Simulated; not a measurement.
# CaC2 (R-3m): phonon inputs changed

Aim: a phonon run on CaC2 (R-3m) at the usual settings, then tests of other inputs against it.

Calculated with an electronic-structure code; DFT r2SCAN, scalar-relativistic, plane waves, PAW.

**1. The starting structure**

The structure is trigonal, space group R-3m (No. 166). The conventional cell has a = 3.862 Å, b = 3.862 Å, c = 11.783 Å, α = 90.00°, β = 90.00°, γ = 120.00°. Ca has 6 C at 2.60 Å nearest. Nearest to C lie 1 C at 1.25 Å and 3 Ca at 2.60 Å. Farther neighbours are not listed.

**2. Zone-centre response**

The cell comes from relaxations at this level that are not shown. The zone centre comes first: it holds the modes that light can see, as far as symmetry allows. The response to a homogeneous field gives the Born charges and the dielectric tensor.

The input, input.yaml:

```yaml
crystal:
  lattice:
    - [1.93100359, 1.1148654425, 3.9277786955]
    - [-1.93100359, 1.1148654425, 3.9277786955]
    - [0.0, -2.229730885, 3.9277786955]
  atoms:
    - { symbol: Ca, position: [0.0, 0.0, 0.0] }
    - { symbol: C, position: [0.552852901, 0.552852901, 0.552852901] }
    - { symbol: C, position: [0.447147099, 0.447147099, 0.447147099] }
kpoints:
  mp_grid: { grid: [6, 6, 6] }
hamiltonian:
  xc: r2scan
scf:
  occupations: { method: fixed }
output:
  eigenvalues: true
phonons:
  method: dfpt
  dielectric: true
  rigid_motions: translations
```

The run is started by

```console
> dft run input.yaml --threads 4 --pin off --max-ram 7168MiB --backend cpu --events-out ev --progress --plain --runs-dir out
```

Numbers of over 12 decimals in the logs are rounded to 6 here.

Output:

```text
Engine: dft, aarch64-unknown-linux-gnu
Pseudopotentials: kind: paw
Pseudopotential: Ca, paw, valence charge 10, recommended cutoff 500 eV (meta_gga), Ca.paw
Pseudopotential: C, paw, valence charge 4, recommended cutoff 500 eV (meta_gga), C.paw
Functional definition: r2SCAN
  parameter k0 = 0.174
  parameter k1 = 0.065
  parameter a1 = 4.9479
  exchange = r2scan_x(k0 = k0, k1 = k1, a1 = a1)
  correlation = r2scan_c
Crystal: 3 atoms, lattice volume = 50.735 Å³
Basis set: ecut = 500 eV, 1275 PW (Γ), exchange–correlation on 216×216×216 points (216 copies of the dense FFT grid, shifted against one another)
Bands: 13, of which v1, the nominal top of the filled ones, is band 9 counted from 1 (8 counted from 0)
Symmetry: 12 space group operations
k-points: 68 of 216 (irreducible under 2 space group operations, time reversal used)
Non-local potential: Ca, projectors of the file, l = 0: 3, l = 1: 2, l = 2: 2
Non-local potential: C, projectors of the file, l = 0: 2, l = 1: 2, l = 2: 1
PAW form: soft (Blöchl's): semilocal exchange-correlation on the pseudo side does not see the compensation charge
PAW frozen core: Ca, regenerated for the run's functional (the file was generated under x = pbe(κ = 0.804, μ = 0.219515), c = pbe(β = 0.066725))
PAW frozen core: C, regenerated for the run's functional (the file was generated under x = pbe(κ = 0.804, μ = 0.219515), c = pbe(β = 0.066725))
PAW one-centre angular grid: Ca, 302 points (default); XC on 160 Gauss nodes
PAW one-centre angular grid: C, 302 points (default); XC on 239 of its mesh's 2573 points in the sphere
Initial density: superposition of atomic densities (neutral atoms: chi_scale 0, normalization atom), corrected by the library's trained network
Initial wavefunctions: pseudopotential atomic-orbital guess
Functional: x = r2scan, c = r2scan; τ floored in thin density (d = 2e-4 eV/Å³)
SCF iter   1: F=—  HF=-2325.260380 eV  |F-HF|=—  |Δ(HF+E_count)|=         —  Δρ=6.11e-3  dr2=1.63e-2  dr2_τ=3.28e-1  ethr=1.77e-3  ⟨swp⟩=4.1  Hψ=4753  notcnv=0  defer=35
preconditioner: auto → none  [insulator: Δε(μ)=3.093 eV  Ē_g=16.019 eV  n_scr=14 (ndim 8)  ℏωp=20.9 eV  f_vac=0.000  ε∞_Penn≈2.7]
SCF iter   2: F=—  HF=-2325.285524 eV  |F-HF|=—  |Δ(HF+E_count)|=   2.51e-2  Δρ=3.36e-3  dr2=3.03e-3  dr2_τ=2.33e-4  ethr=9.07e-5  ⟨swp⟩=2.9  Hψ=2200  notcnv=0  defer=134
SCF iter   3: F=—  HF=-2325.283489 eV  |F-HF|=—  |Δ(HF+E_count)|=   2.03e-3  Δρ=1.02e-3  dr2=4.19e-4  dr2_τ=9.91e-5  ethr=1.69e-5  ⟨swp⟩=2.0  Hψ=1307  notcnv=0  defer=135
SCF iter   4: F=—  HF=-2325.283257 eV  |F-HF|=—  |Δ(HF+E_count)|=   2.32e-4  Δρ=2.85e-4  dr2=1.53e-5  dr2_τ=4.10e-6  ethr=2.33e-6  ⟨swp⟩=2.5  Hψ=1417  notcnv=0  defer=136
SCF iter   5: F=—  HF=-2325.283251 eV  |F-HF|=—  |Δ(HF+E_count)|=   6.15e-6  Δρ=4.97e-5  dr2=4.16e-7  dr2_τ=8.37e-8  ethr=8.50e-8  ⟨swp⟩=2.1  Hψ=1477  notcnv=0  defer=37
SCF iter   6: F=—  HF=-2325.283253 eV  |F-HF|=—  |Δ(HF+E_count)|=   1.63e-6  Δρ=9.95e-6  dr2=1.47e-8  dr2_τ=4.66e-9  ethr=2.31e-9  ⟨swp⟩=3.0  Hψ=1516  notcnv=0  defer=24
SCF iter   7: F=—  HF=-2325.283253 eV  |F-HF|=—  |Δ(HF+E_count)|=   1.63e-8  Δρ=1.78e-6  dr2=9.83e-10  dr2_τ=7.97e-11  ethr=8.15e-11  ⟨swp⟩=2.4  Hψ=1445  notcnv=0  defer=24
SCF iter   8: F=-2325.283253 eV  HF=-2325.283253 eV  |F-HF|=0.00e0  |Δ(HF+E_count)|=  6.11e-10  Δρ=2.36e-7  dr2=1.30e-11  dr2_τ=7.43e-13  ethr=1.00e-12  ⟨swp⟩=10.3  Hψ=6378  notcnv=0
SCF 1 converged in 8 iterations: F = -2325.283253 eV  dr2 = 1.30e-11
  greatest PAW one-centre occupation: 0.995 electrons in one spin orbital (limit 2), on the Ca atom at site 0 (counted from 0), in its partial waves of l = 0
NSCF: frozen V_eff on 5 k-points
DFPT response loops at Γ: preconditioner auto → none (the input reference at scf.mixing.eps_inf says where Resta's filter doesn't serve); β = 0.50; Broyden in place of MSR1
── the response to a field inside a basis, on 6×6×6 k-points: an SCF that follows is theirs, and a resumed run solves both again ──
Bands: 10, of which v1, the nominal top of the filled ones, is band 9 counted from 1 (8 counted from 0)
k-points: 28 of 216
Initial density: handed on by an earlier stage of this run
Initial wavefunctions: pseudopotential atomic-orbital guess (no wavefunctions were taken with the density)
Eigensolver: Dense (28 Hₖ)
SCF iter   1: F=—  HF=-2325.279448 eV  |F-HF|=—  |Δ(HF+E_count)|=         —  Δρ=1.47e-4  dr2=1.12e-6  dr2_τ=3.11e-6  ethr=1.00e-1
preconditioner: auto → none  [insulator: Δε(μ)=3.288 eV  Ē_g=14.755 eV  n_scr=14 (ndim 8)  ℏωp=20.9 eV  f_vac=0.000  ε∞_Penn≈3.0]
SCF iter   2: F=—  HF=-2325.279451 eV  |F-HF|=—  |Δ(HF+E_count)|=   2.77e-6  Δρ=7.52e-5  dr2=2.91e-7  dr2_τ=4.41e-7  ethr=6.19e-9
SCF iter   3: F=-2325.279451 eV  HF=-2325.279451 eV  |F-HF|=9.03e-9  |Δ(HF+E_count)|=   3.58e-7  Δρ=4.74e-6  dr2=1.41e-8  dr2_τ=1.52e-9  ethr=1.62e-9
SCF 1 converged in 3 iterations: F = -2325.279451 eV  dr2 = 1.41e-8
DFPT response loops at Γ: mixed as the last ones told, above
SCF converged after 8 iterations
Free energy (F): -2325.283253 eV
Harris-Foulkes:  -2325.283253 eV  (|F-HF|=0.00e0)
Internal energy: -2325.283253 eV  (E = F + TS)
E sigma→0 (E₀):  -2325.283253 eV
Fermi energy:    4.117644 eV
--- Per-component energies (eV) ---
  E_band       = -175.352010
  E_kinetic    = 450.638227
  E_local      = -1002.411567  (includes V_loc(G=0)·N_el)
  E_nonlocal   = 118.699799
  E_hartree    = 317.378980
  E_xc         = -229.822584
  E_vxc        = -322.347709  (∫ρ·V_xc dr)
  E_paw        = -1064.700673  (= ΣΔE_a)
  E_vpaw       = -73.552393  (= ΣTr[D̂ρ^β])
  E_aug_tail   = 0.000003  (compensation charges beyond the density's cutoff)
  E_vtau       = 18.863676  (kinetic-family band-sum trace: ∫τ·v_τ [+ j·A + Jᵃ·Aᵃ] dr)
  E_ewald      = -914.795223
  E_core_change = -0.270213  (= ΣΔE_core)
  E_smearing   = -0.000000  (= −TS)
  E_closure    = -0.000000  (closes the sum)
  Σ components = -2325.283253   (vs F -2325.283253, Δ=0.00e0)
--- Band table (eV; the first three rows and the last of 68) ---
  k-point 0: bands = [... 5 lower, 1.0105, 1.3263, 3.3648, 3.3648, 7.6939, 7.6939, 8.9987, 10.3188]
  k-point 1: bands = [... 5 lower, 0.6090, 1.5983, 3.0355, 3.1514, 7.9774, 8.0760, 9.5213, 10.3251]
  k-point 2: bands = [... 5 lower, 0.1428, 1.5305, 2.7824, 2.8285, 8.7028, 9.0403, 10.2158, 10.8149]
  k-point 67: bands = [... 5 lower, -1.2722, 2.6627, 2.6627, 4.1176, 10.4157, 10.5066, 10.7423, 10.7423]
--- Phonons (Γ-DFPT): 4 representative perturbations + reference, on 68 of 216 k-points (Σ response iterations 25) ---
  k mesh reduced under 2 symmetry operations, with k and −k counted as one. Each operation leaves every solved perturbation unchanged. A smaller set is not considered because the functional reads the kinetic-energy density
  ASR residual: 1.374e-4 → 0.000e0 eV/Å²; symmetrization residual: 2.641e-6 eV/Å²
  ASR residual per site (eV/Å²): 4.12e-5 1.37e-4 1.37e-4
  Γ frequencies (cm⁻¹): 0.00 0.00 0.00 227.62 241.83 241.83 268.22 268.22 1951.22
  ε∞ (high-frequency dielectric tensor):
        3.201430     0.000000     0.000000
        0.000000     3.201430    -0.000000
        0.000000    -0.000000     4.292166
  ε⁰ (static dielectric tensor: ions relaxed, cell fixed):
        7.968866     0.000000    -0.000000
        0.000000     7.968866    -0.000000
       -0.000000    -0.000000    11.897110
  ε⁰ − ε∞ (ionic part):
        4.767436     0.000000    -0.000000
        0.000000     4.767436    -0.000000
       -0.000000    -0.000000     7.604944
  softest optical mode at Γ: 227.62 cm⁻¹; the repairs (sum rule, projections) moved no ω² at Γ by more than (1.91 cm⁻¹)²
  Born effective charges Z* (e; rows j = field, columns β = displacement):
    site 0:
         2.30462    0.00000   -0.00000
         0.00000    2.30462   -0.00000
         0.00000   -0.00000    2.47014
    site 1:
        -1.15231   -0.00000    0.00000
        -0.00000   -1.15231    0.00000
        -0.00000    0.00000   -1.23507
    site 2:
        -1.15231   -0.00000    0.00000
        -0.00000   -1.15231    0.00000
        -0.00000    0.00000   -1.23507
  Z* charge neutrality: 6.245e-4 e pre-enforcement
  solved inside a basis spanned on kpoints, on 6×6×6 k-points, its susceptibility summed on 10×10×10: ε∞ is read to err by 1.1e-2, Z* by 1.1e-2 e (field_mesh: kpoints solves on kpoints); Z* is corrected for what the basis lacks
  optical modes at Γ without the LO–TO term, one row a degenerate level:
      ω (cm⁻¹)  modes    IR ((D/Å)²/amu)
        227.62      1             9.3723
        241.83      2             0.0000
        268.22      2            16.3167
       1951.22      1             0.0000
  optical modes at Γ + LO–TO along q̂ = [1.0000, 0.0000, 0.0000]:
      ω (cm⁻¹)  modes    IR ((D/Å)²/amu)
        227.62      1             9.3723
        241.83      2             0.0000
        268.22      1             8.1584
        423.17      1             8.1584
       1951.22      1             0.0000
  optical modes at Γ + LO–TO along q̂ = [0.0000, 1.0000, 0.0000]:
      ω (cm⁻¹)  modes    IR ((D/Å)²/amu)
        227.62      1             9.3723
        241.83      2             0.0000
        268.22      1             8.1584
        423.17      1             8.1584
       1951.22      1             0.0000
  optical modes at Γ + LO–TO along q̂ = [0.0000, 0.0000, 1.0000]:
      ω (cm⁻¹)  modes    IR ((D/Å)²/amu)
        241.83      2             0.0000
        268.22      2            16.3167
        378.95      1             9.3723
       1951.22      1             0.0000
```

The job ended after 55 s (4 threads of Arm Neoverse V2, shared host; peak memory 2.5 GiB; 3.5 min of CPU time).

The column dr2 measures how far the density is from self-consistency, as an energy; F and HF (Harris–Foulkes) agree once it is small.

Numbers from this step:

| Item | Value |
| --- | --- |
| gap on the k-mesh | 3.100 eV |
| volume per atom | 16.91 Å³ |
| sum-rule residual before enforcement | 1.37e-4 eV/Å² |
| miss of the charge sum rule | 6.25e-4 e |
| estimated error of the dielectric tensor | 0.01059 |
| estimated error of the Born charges | 0.01070 e |
| point group | -3m |
| highest optical mode at the zone centre (no LO-TO term) | 1951 cm⁻¹ |
| lowest optical zone-centre mode | 227.6 cm⁻¹ |
| mean high-frequency dielectric constant | 3.565 |
| largest Born charge (third of the trace) | 2.360 e |
| mean static dielectric constant | 9.278 |
| top of the zone-centre spectrum with the field | 1951 cm⁻¹ |

Without the LO-TO term. Patterns of degenerate modes are one choice out of their space. Modes at Γ, with each element's share of the kinetic energy:

```tsv
mode	frequency (cm⁻¹)	symmetry	Ca %	C %
1	0.0	acoustic	63	37
2	0.0	acoustic	63	37
3	0.0	acoustic	63	37
4	227.6	A2u	37	63
5	241.8	Eg	0	100
6	241.8	Eg	0	100
7	268.2	Eu	37	63
8	268.2	Eu	37	63
9	1951.2	A1g	0	100
```

Displacements in mode 4 (227.6 cm⁻¹), the largest set to 1:
```
Ca1  0.00  0.00  0.60
C2   0.00  0.00 -1.00
C3   0.00  0.00 -1.00
```

Displacements in mode 5 (241.8 cm⁻¹), the largest set to 1:
```
Ca1  0.00  0.00  0.00
C2  -0.02  1.00  0.00
C3   0.02 -1.00  0.00
```

Before it was imposed, the acoustic sum rule was missed by 1.4e-4 eV/Å² and the charge sum rule by 6.2e-4 e. Small misses are needed for a sound result but don't prove that mesh and cutoff are converged. The lowest optical mode is real, 228 cm⁻¹.

**3. The dispersion**

Stability and thermal properties need the whole zone. Linear response on a 3×3×3 q mesh gives force constants as far as a supercell of that size would, and the tensors from the zone-centre run are typed in so that the long-range dipole term is interpolated apart.

input.yaml, the sections that differ from step 2:

```yaml
phonons:
  method: dfpt
  qmesh: [3, 3, 3]
  temperatures: { t_max: 1000, t_step: 50 }
  qpath:
    path:
      - [[0.0, 0.0, 0.0], [0.5, 0.5, 0.5], [0.77962278, 0.22037722, 0.5]]
      - [[0.5, -0.22037722, 0.22037722], [0.5, 0.0, 0.0], [0.0, 0.0, 0.0], [0.36018861, -0.36018861, 0.0]]
      - [[0.63981139, 0.0, 0.36018861], [0.5, 0.0, 0.5], [0.0, 0.0, 0.0]]
    npoints: 10
  non_analytic_term:
    high_frequency_dielectric_tensor: [[3.2014, 0.0, 0.0], [0.0, 3.2014, 0.0], [0.0, 0.0, 4.2922]]
    born_effective_charges:
      - { species: Ca, tensor: [[2.3046, 0.0, 0.0], [0.0, 2.3046, 0.0], [0.0, 0.0, 2.4701]] }
      - { species: C, tensor: [[-1.1523, 0.0, 0.0], [0.0, -1.1523, 0.0], [0.0, 0.0, -1.2351]] }
      - { species: C, tensor: [[-1.1523, 0.0, 0.0], [0.0, -1.1523, 0.0], [0.0, 0.0, -1.2351]] }
    source: "zone-centre run at this cell"
# crystal, kpoints, hamiltonian, scf, output: as in step 2
```

Output:

```text
Warning: phonons: the dynamical matrix that this run interpolates holds no multipole term above the dipole-dipole one, and a site of this crystal is no centre of inversion, so its interpolated transverse optical and acoustic branches and sound speeds can stay off near Gamma, and the density of states and the thermodynamics with them. What a run solves at a wave vector of phonons.qpoints, Gamma apart, where the deck admits one, is free of this, and under fd what a larger phonons.supercell samples
[...]
Crystal: 3 atoms, lattice volume = 50.735 Å³
Basis set: ecut = 500 eV, 1275 PW (Γ), exchange–correlation on 216×216×216 points (216 copies of the dense FFT grid, shifted against one another)
Bands: 13, of which v1, the nominal top of the filled ones, is band 9 counted from 1 (8 counted from 0)
Symmetry: 12 space group operations
k-points: 68 of 216 (irreducible under 2 space group operations, time reversal used)
[...]
SCF iter   1: F=—  HF=-2325.260380 eV  |F-HF|=—  |Δ(HF+E_count)|=         —  Δρ=6.11e-3  dr2=1.63e-2  dr2_τ=3.28e-1  ethr=1.77e-3  ⟨swp⟩=4.1  Hψ=4753  notcnv=0  defer=35
[...]
SCF iter   9: F=-2325.283253 eV  HF=-2325.283253 eV  |F-HF|=4.55e-13  |Δ(HF+E_count)|=  4.55e-13  Δρ=4.61e-8  dr2=7.00e-13  dr2_τ=4.10e-14  ethr=1.00e-12  ⟨swp⟩=8.5  Hψ=5702  notcnv=0
SCF 1 converged in 9 iterations: F = -2325.283253 eV  dr2 = 7.00e-13
[...]
NSCF: frozen V_eff on 32 k-points
[...]
DFPT response loops at q = (0.333333, 0.333333, 0.333333) (fractional): preconditioner auto → Resta (q_TF=auto, 2.296 Å⁻¹)  ε∞=4.4 (no band partly filled); β = 1.00, the filter's whole step (`scf.mixing.beta` (0.50) is not read by the response loops at its default; to damp them type it under 1.00, their step now; it binds the ground state too); Broyden in place of MSR1
[...]
SCF converged after 9 iterations
Free energy (F): -2325.283253 eV
[...]
Internal energy: -2325.283253 eV  (E = F + TS)
E sigma→0 (E₀):  -2325.283253 eV
Fermi energy:    4.117642 eV
[...]
--- Band table (eV; the first three rows and the last of 68) ---
  k-point 0: bands = [... 5 lower, 1.0105, 1.3263, 3.3648, 3.3648, 7.6939, 7.6939, 8.9987, 10.3188]
  k-point 1: bands = [... 5 lower, 0.6090, 1.5983, 3.0355, 3.1514, 7.9774, 8.0760, 9.5213, 10.3251]
  k-point 2: bands = [... 5 lower, 0.1428, 1.5305, 2.7824, 2.8285, 8.7028, 9.0403, 10.2158, 10.8149]
  k-point 67: bands = [... 5 lower, -1.2722, 2.6627, 2.6627, 4.1176, 10.4157, 10.5066, 10.7423, 10.7423]
[...]
ASR residual: 2.544e-4 → 0.000e0 eV/Å²; symmetrization residual: 2.979e-6 eV/Å²
  ASR residual per site (eV/Å²): 2.22e-5 2.54e-4 2.54e-4
  Γ frequencies (cm⁻¹): 0.00 0.00 0.00 227.62 241.83 241.83 268.22 268.22 1951.22
--- Phonons (arbitrary-q DFPT): 6 irreducible q on the 3×3×3 mesh ---
  q = [0.0000, 0.0000, 0.0000] (star 1, of the zone-centre solve; hermiticity 3.51e-8, symmetrization 2.37e-8): -0.00 -0.00 0.00 227.62 241.83 241.83 268.22 268.22 1951.22
  q = [0.0000, 0.0000, 0.3333] (star 6, 6 solved perturbations on 126 of 216 k-point pairs; hermiticity 7.22e-8, symmetrization 8.36e-13): -99.01 113.14 194.10 219.03 235.72 262.18 262.40 381.22 1952.34
  q = [0.0000, 0.3333, 0.3333] (star 6, 4 solved perturbations in 684 linear systems a pass and spin channel, the states on 216 of 216 k-point pairs; hermiticity 6.45e-8, symmetrization 2.95e-11): 82.80 95.94 179.46 181.37 242.97 277.84 287.51 335.29 1952.10
[...]
sum rule: each row above includes the acoustic sum rule's correction from the zone centre's row sums; it moved no ω² by more than (2.40 cm⁻¹)²
  mesh force constants: q→R imaginary residual 0.00e0; ASR residual 2.544e-4 → 0.000e0 eV/Å²; symmetrization residual 5.684e-14 eV/Å²
  interpolated dispersion: 74 rows × 9 modes
  density of states and harmonic sums: on the 21×21×21 q-mesh, interpolated from the force constants of a 3×3×3 supercell (with the dipole–dipole term of supplied tensors)
  largest difference from the sums on the solved wave vectors: F 2.47e-2 eV, S 3.66e-5 and C_V 1.26e-5 eV/K
  zero-point energy: 0.222882 eV/cell   skipped modes (ω ≤ 0): 773, of them read as no rigid motion or as one in doubt: 770 (8.420e-1 modes/cell left out, lowest -132.48 cm⁻¹)   left out of the sums: 9.36e-2 of the cell's modes: C_V's classical limit lies that fraction below 3 k_B per atom; for a crystal, a wire or a layer, F and S can be off by more, and a phonons.interpolated_qmesh denser along its periods is the remedy for the sampling
```

Wall time 5.6 min (4 threads); peak memory 3.4 GiB.

This step gave:

```
sum-rule residual before enforcement                    : 2.54e-4 eV/Å²
lowest frequency on the path                            : -133.0 cm⁻¹
highest frequency on the path or at a solved wavevector : 1953 cm⁻¹
lowest mode on the q mesh (acoustic modes at Γ apart)   : -108.3 cm⁻¹
```

Frequencies (cm⁻¹) solved at each irreducible wavevector; negative means imaginary. Frequencies by wavevector, by row:

```tsv
q in reciprocal lattice units	star	mode 1	mode 2	mode 3	mode 4	mode 5	mode 6	mode 7	mode 8	mode 9
0 0 0	1	0	0	0	227.6	241.8	241.8	268.2	268.2	1951
0 0 0.3333	6	-99	113.1	194.1	219	235.7	262.2	262.4	381.2	1952
0 0.3333 0.3333	6	82.8	95.9	179.5	181.4	243	277.8	287.5	335.3	1952
0 0.3333 -0.3333	6	-103.4	185.5	201.4	224.1	244	244.6	293.4	324.9	1952
0.3333 0.3333 0.3333	2	-108.3	-108.3	193	229.6	229.6	267.4	267.4	335.7	1952
0.3333 0.3333 -0.3333	6	41.7	80.5	167.6	207.3	246.9	277.2	286.7	321.6	1952
```

Symmetry leaves 6 wavevectors to solve. The lowest mode among them, the acoustic zeros apart, lies at q = (0.333, 0.333, 0.333) and is imaginary, 108.3i cm⁻¹, so the energy falls along it. Between them the interpolated path dips to 133i cm⁻¹.

**4. Test: a path without a q mesh**

The change under test: a path without a q mesh. Against the base run the input also has no typed dielectric and Born tensors and a cap on SCF iterations.

input.yaml, the sections that differ from step 3:

```yaml
scf:
  occupations: { method: fixed }
  max_iter: 70
phonons:
  method: dfpt
  qpath: { path: [[0, 0, 0], [0.5, 0, 0]], npoints: 10 }
# crystal, kpoints, hamiltonian, output: as in step 3
```

Output:

```text
Error: invalid value for `phonons.qpath`: set with method: dfpt but no qmesh — the dispersion is interpolated from the force constants that qmesh's solves give; without qmesh the run has at most the zone centre's force constants, and it interpolates nothing from them; set qmesh ([4, 4, 4], say), the mesh of wave vectors that is solved, alongside qpath
```

Wall time 0.01 s (4 threads); peak memory 0.19 GiB.

The input was rejected at the start.

The program's message: “Error: invalid value for `phonons.qpath`: set with method: dfpt but no qmesh — the dispersion is interpolated from the force constants that qmesh's solves give; without qmesh the run has at most the z …”

The fault put into the input: a path without a q mesh.

[end of part 1 of 3]

[Logs are printed without paths, hosts, clocks, repeated set-up lines and the standing remarks that a program may print on its own settings, such as how far it seeks lower states.]

[Hosts, paths, dates, database ids (printed as entryN), source tags and the programs' standing remarks are cut or masked in the printed files.]
